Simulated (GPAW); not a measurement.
# Optical spectrum of InF (model structure), level by level, part 2 of 2

Settings are changed, step by step, from a base run on InF (model structure). The structure is a model built here, which may or may not match a known phase. It was built so: All Cl replaced by F in the Cmcm structure of InCl. The cell given below was relaxed beforehand with the unnamed code.

GPAW 26.7.0; DFT, PBE, plane-wave PAW (GPAW data sets), scalar-relativistic, RPA, optical limit.

So far, electronic dielectric constant ε∞, mean over x, y and z (by symmetry where fewer were run): step 4 (dielectric function, RPA) 4.59.

### Step 8. Bootstrap kernel with scissors of 2 eV

A long-range kernel whose strength is iterated with ε.

This step: DFT, PBE, plane-wave PAW (GPAW data sets), scalar-relativistic, linear-response TDDFT with the bootstrap kernel, optical limit (GPAW 26.7.0).

Contents of df.py:

```python
from gpaw.response.df import DielectricFunction

df = DielectricFunction('full.gpw', frequencies={'type': 'nonlinear', 'domega0': 0.03, 'omega2': 8},
                        ecut=30,
                        eta=0.15,
                        nbands=36,
                        eshift=2,
                        txt='df.txt')
for direction in ['x']:
    df.get_dielectric_function(xc='Bootstrap', direction=direction, filename=f'df_{direction}.csv')
```

The run is started by

```sh
OMP_NUM_THREADS=1 python df.py
```

What it wrote:

```text
Using integrator: PointIntegrator
NonLinearFrequencyDescriptor(from 0.000 to 41.402 eV, 440 points)
Nonperiodic BCs:  [False False False]
Using integrator: PointIntegrator
NonLinearFrequencyDescriptor(from 0.000 to 41.402 eV, 440 points)
Nonperiodic BCs:  [False False False]

Calculating chi0 body with:
    Ground state adapter containing:
    Number of spins: 1
    Number of kpoints: 512
    Number of irreducible kpoints: 150
    Number of completely occupied states: 20
    Number of partially occupied states: 20

    Linear response parametrization:
    q_c: [0.0, 0.0, 0.0]
[...]
Calculating chi0 optical extensions with:
    Ground state adapter containing:
    Number of spins: 1
    Number of kpoints: 512
    Number of irreducible kpoints: 150
    Number of completely occupied states: 20
    Number of partially occupied states: 20

    Linear response parametrization:
    Number of frequency points: 440
    Planewave cutoff: 30.0
    Number of bands: 36
    Number of planewaves: 41
    Broadening (eta): 0.15
Integrating chi0 head and wings.

Symmetries of q_c:
    Direct symmetries (Uq -> q): 4
    Indirect symmetries (TUq -> q): 0
In total 4 allowed symmetries.

150 groups of equivalent kpoints. 70.703125% reduction.

Integral kind: spectral function wings
```

The job ended after 64 s (1 thread of Arm Neoverse V2, shared host; peak memory 0.32 GiB).

This step gave:

* electronic dielectric constant ε∞ along x: 4.209

The Im ε has structure finer than the step of the table below, so its rows give means over 0.5 eV, whole bins alone (the curve runs from 0 to 11.9 eV). Peaks (eV: height): base run 2.94: 4.84, 4.07: 6.62, 4.61: 6.16, 5.87: 3.32; bootstrap kernel with scissors of 2 eV 4.70: 10.7, 5.77: 8.06, 7.79: 3.23.

The runs together. The Im ε by photon energy; means over each step:

| photon energy (eV) | base run | bootstrap kernel with scissors of 2 eV |
| --- | --- | --- |
| 0.5 | 0.0355 | 0.0146 |
| 1.0 | 0.0833 | 0.0310 |
| 1.5 | 0.176 | 0.0515 |
| 2.0 | 0.441 | 0.0800 |
| 2.5 | 2.45 | 0.125 |
| 3.0 | 4.59 | 0.208 |
| 3.5 | 4.35 | 0.416 |
| 4.0 | 6.08 | 1.24 |
| 4.5 | 5.44 | 7.78 |
| 5.0 | 2.56 | 8.00 |
| 5.5 | 2.42 | 6.79 |
| 6.0 | 3.19 | 6.56 |
| 6.5 | 2.50 | 4.54 |
| 7.0 | 1.67 | 1.97 |
| 7.5 | 1.54 | 2.49 |
| 8.0 | 1.99 | 2.92 |
| 8.5 | 1.87 | 2.08 |
| 9.0 | 1.79 | 1.45 |
| 9.5 | 1.48 | 1.49 |
| 10.0 | 1.09 | 1.91 |
| 10.5 | 1.10 | 1.70 |
| 11.0 | 0.957 | 1.58 |
| 11.5 | 0.750 | 1.27 |

ε∞ along x goes from 4.57 to 4.21, at about the same cost with the bands' step included (this step alone took 64 s, against 62 s). Kernel and scissors change together here, so their effects are mixed. The two runs hold different numbers of directions, so their times don't compare closely.

### Step 9. Broadening, 0.3 eV

The broadening is typed; it stands in for lifetimes and for the finite mesh, and it sets peak heights.

This step: DFT, PBE, plane-wave PAW (GPAW data sets), scalar-relativistic, RPA, optical limit (GPAW 26.7.0).

Contents of df.py:

```python
from gpaw.response.df import DielectricFunction

df = DielectricFunction('full.gpw', frequencies={'type': 'nonlinear', 'domega0': 0.03, 'omega2': 8},
                        ecut=30,
                        eta=0.3,
                        nbands=36,
                        txt='df.txt')
for direction in ['x']:
    df.get_dielectric_function(xc='RPA', direction=direction, filename=f'df_{direction}.csv')
```

The run is started by

```sh
OMP_NUM_THREADS=1 python df.py
```

What it wrote:

```text
Using integrator: PointIntegrator
NonLinearFrequencyDescriptor(from 0.000 to 41.402 eV, 440 points)
Nonperiodic BCs:  [False False False]
Using integrator: PointIntegrator
NonLinearFrequencyDescriptor(from 0.000 to 41.402 eV, 440 points)
Nonperiodic BCs:  [False False False]

Calculating chi0 body with:
    Ground state adapter containing:
    Number of spins: 1
    Number of kpoints: 512
    Number of irreducible kpoints: 150
    Number of completely occupied states: 20
    Number of partially occupied states: 20

    Linear response parametrization:
    q_c: [0.0, 0.0, 0.0]
[...]
Calculating chi0 optical extensions with:
    Ground state adapter containing:
    Number of spins: 1
    Number of kpoints: 512
    Number of irreducible kpoints: 150
    Number of completely occupied states: 20
    Number of partially occupied states: 20

    Linear response parametrization:
    Number of frequency points: 440
    Planewave cutoff: 30.0
    Number of bands: 36
    Number of planewaves: 41
    Broadening (eta): 0.3
Integrating chi0 head and wings.

Symmetries of q_c:
    Direct symmetries (Uq -> q): 4
    Indirect symmetries (TUq -> q): 0
In total 4 allowed symmetries.

150 groups of equivalent kpoints. 70.703125% reduction.

Integral kind: spectral function wings
```

It took 64 s on 1 thread; peak memory 0.32 GiB.

This step gave:

- electronic dielectric constant ε∞ along x: 4.558

The Im ε has structure finer than the step of the table below, so its rows give means over 0.5 eV, whole bins alone (the curve runs from 0 to 11.9 eV). Peaks (eV: height): base run 2.94: 4.84, 4.07: 6.62, 4.61: 6.16, 5.87: 3.32; broadening, 0.3 eV 4.02: 5.44.

The runs together. Table of Im ε by photon energy; means over each step:

| photon energy (eV) | base run | broadening, 0.3 eV |
| --- | --- | --- |
| 0.5 | 0.0355 | 0.0700 |
| 1.0 | 0.0833 | 0.163 |
| 1.5 | 0.176 | 0.331 |
| 2.0 | 0.441 | 0.774 |
| 2.5 | 2.45 | 2.41 |
| 3.0 | 4.59 | 4.02 |
| 3.5 | 4.35 | 4.31 |
| 4.0 | 6.08 | 5.26 |
| 4.5 | 5.44 | 4.79 |
| 5.0 | 2.56 | 2.97 |
| 5.5 | 2.42 | 2.56 |
| 6.0 | 3.19 | 2.91 |
| 6.5 | 2.50 | 2.42 |
| 7.0 | 1.67 | 1.79 |
| 7.5 | 1.54 | 1.65 |
| 8.0 | 1.99 | 1.88 |
| 8.5 | 1.87 | 1.83 |
| 9.0 | 1.79 | 1.70 |
| 9.5 | 1.48 | 1.45 |
| 10.0 | 1.09 | 1.16 |
| 10.5 | 1.10 | 1.08 |
| 11.0 | 0.957 | 0.948 |
| 11.5 | 0.750 | 0.763 |

ε∞ along x goes from 4.57 to 4.56, at about the same cost with the bands' step included (this step alone took 64 s, against 62 s). The two runs hold different numbers of directions, so their times don't compare closely.

### Step 10. Runs side by side

Missteps, static runs and runs along another axis are left out of this table.

Times include the step that made the bands; memory is that of the last step alone.

Times are for 1 thread of Arm Neoverse V2, shared host. The series side by side:

| no. | run | electronic dielectric constant ε∞ along x | time | memory (GiB) |
| --- | --- | --- | --- | --- |
| 1 | dielectric function, RPA | 4.573 | 7.1 min | 0.32 |
| 2 | scissors of 1 eV | 3.959 | 7.1 min | 0.32 |
| 3 | ALDA kernel | 4.908 | 7.2 min | 0.58 |
| 4 | bootstrap kernel with scissors of 2 eV | 4.209 | 7.1 min | 0.32 |
| 5 | broadening, 0.3 eV | 4.558 | 7.1 min | 0.32 |

### Step 11. What came out

| Item | Value |
| --- | --- |
| electronic dielectric constant ε∞, mean over x, y and z (by symmetry where fewer were run) (RPA) | 4.59 |

In words: ε∞, missteps apart, moves most in “scissors of 1 eV, E ∥ x” (-13 %), “bootstrap kernel with scissors of 2 eV, E ∥ x” (-8 %) and “ALDA kernel, E ∥ x” (+7 %). It changes by under 1 % in “broadening, 0.3 eV, E ∥ x”. On the mesh the gap is 1.52 eV and the least direct gap 1.53 eV. Across the runs of step 10 the electronic dielectric constant ε∞ along x runs from 3.96 (scissors of 1 eV) to 4.91 (ALDA kernel). In the base spectrum excitons and phonon-assisted transitions are missing; PBE gaps are as a rule too small, which pulls the onset down and ε∞ up. Long-range and bootstrap kernels model the attraction of electron and hole only roughly. Spin-orbit coupling is left out although heavy atoms are present. The curves end at 12 eV, about where the summed bands run out. In this version of GPAW the matrix elements of the optical limit are incomplete, which can lower ε − 1 by up to a tenth where first-row anions or d states rule, and shift it by more in d metals. In the base run the sum runs over mesh points 0.22 Å⁻¹ apart with no interpolation, so peaks are partly noise of the mesh and static values carry its error.

[Machine, clock and banner lines and Python warnings are left out of the logs.]

[Logs are printed without paths, hosts, clocks, repeated set-up lines and the standing remarks that a program may print on its own settings, such as how far it seeks lower states.]

[Hosts, paths, dates, database ids (printed as entryN), source tags and the programs' standing remarks are cut or masked in the printed files.]
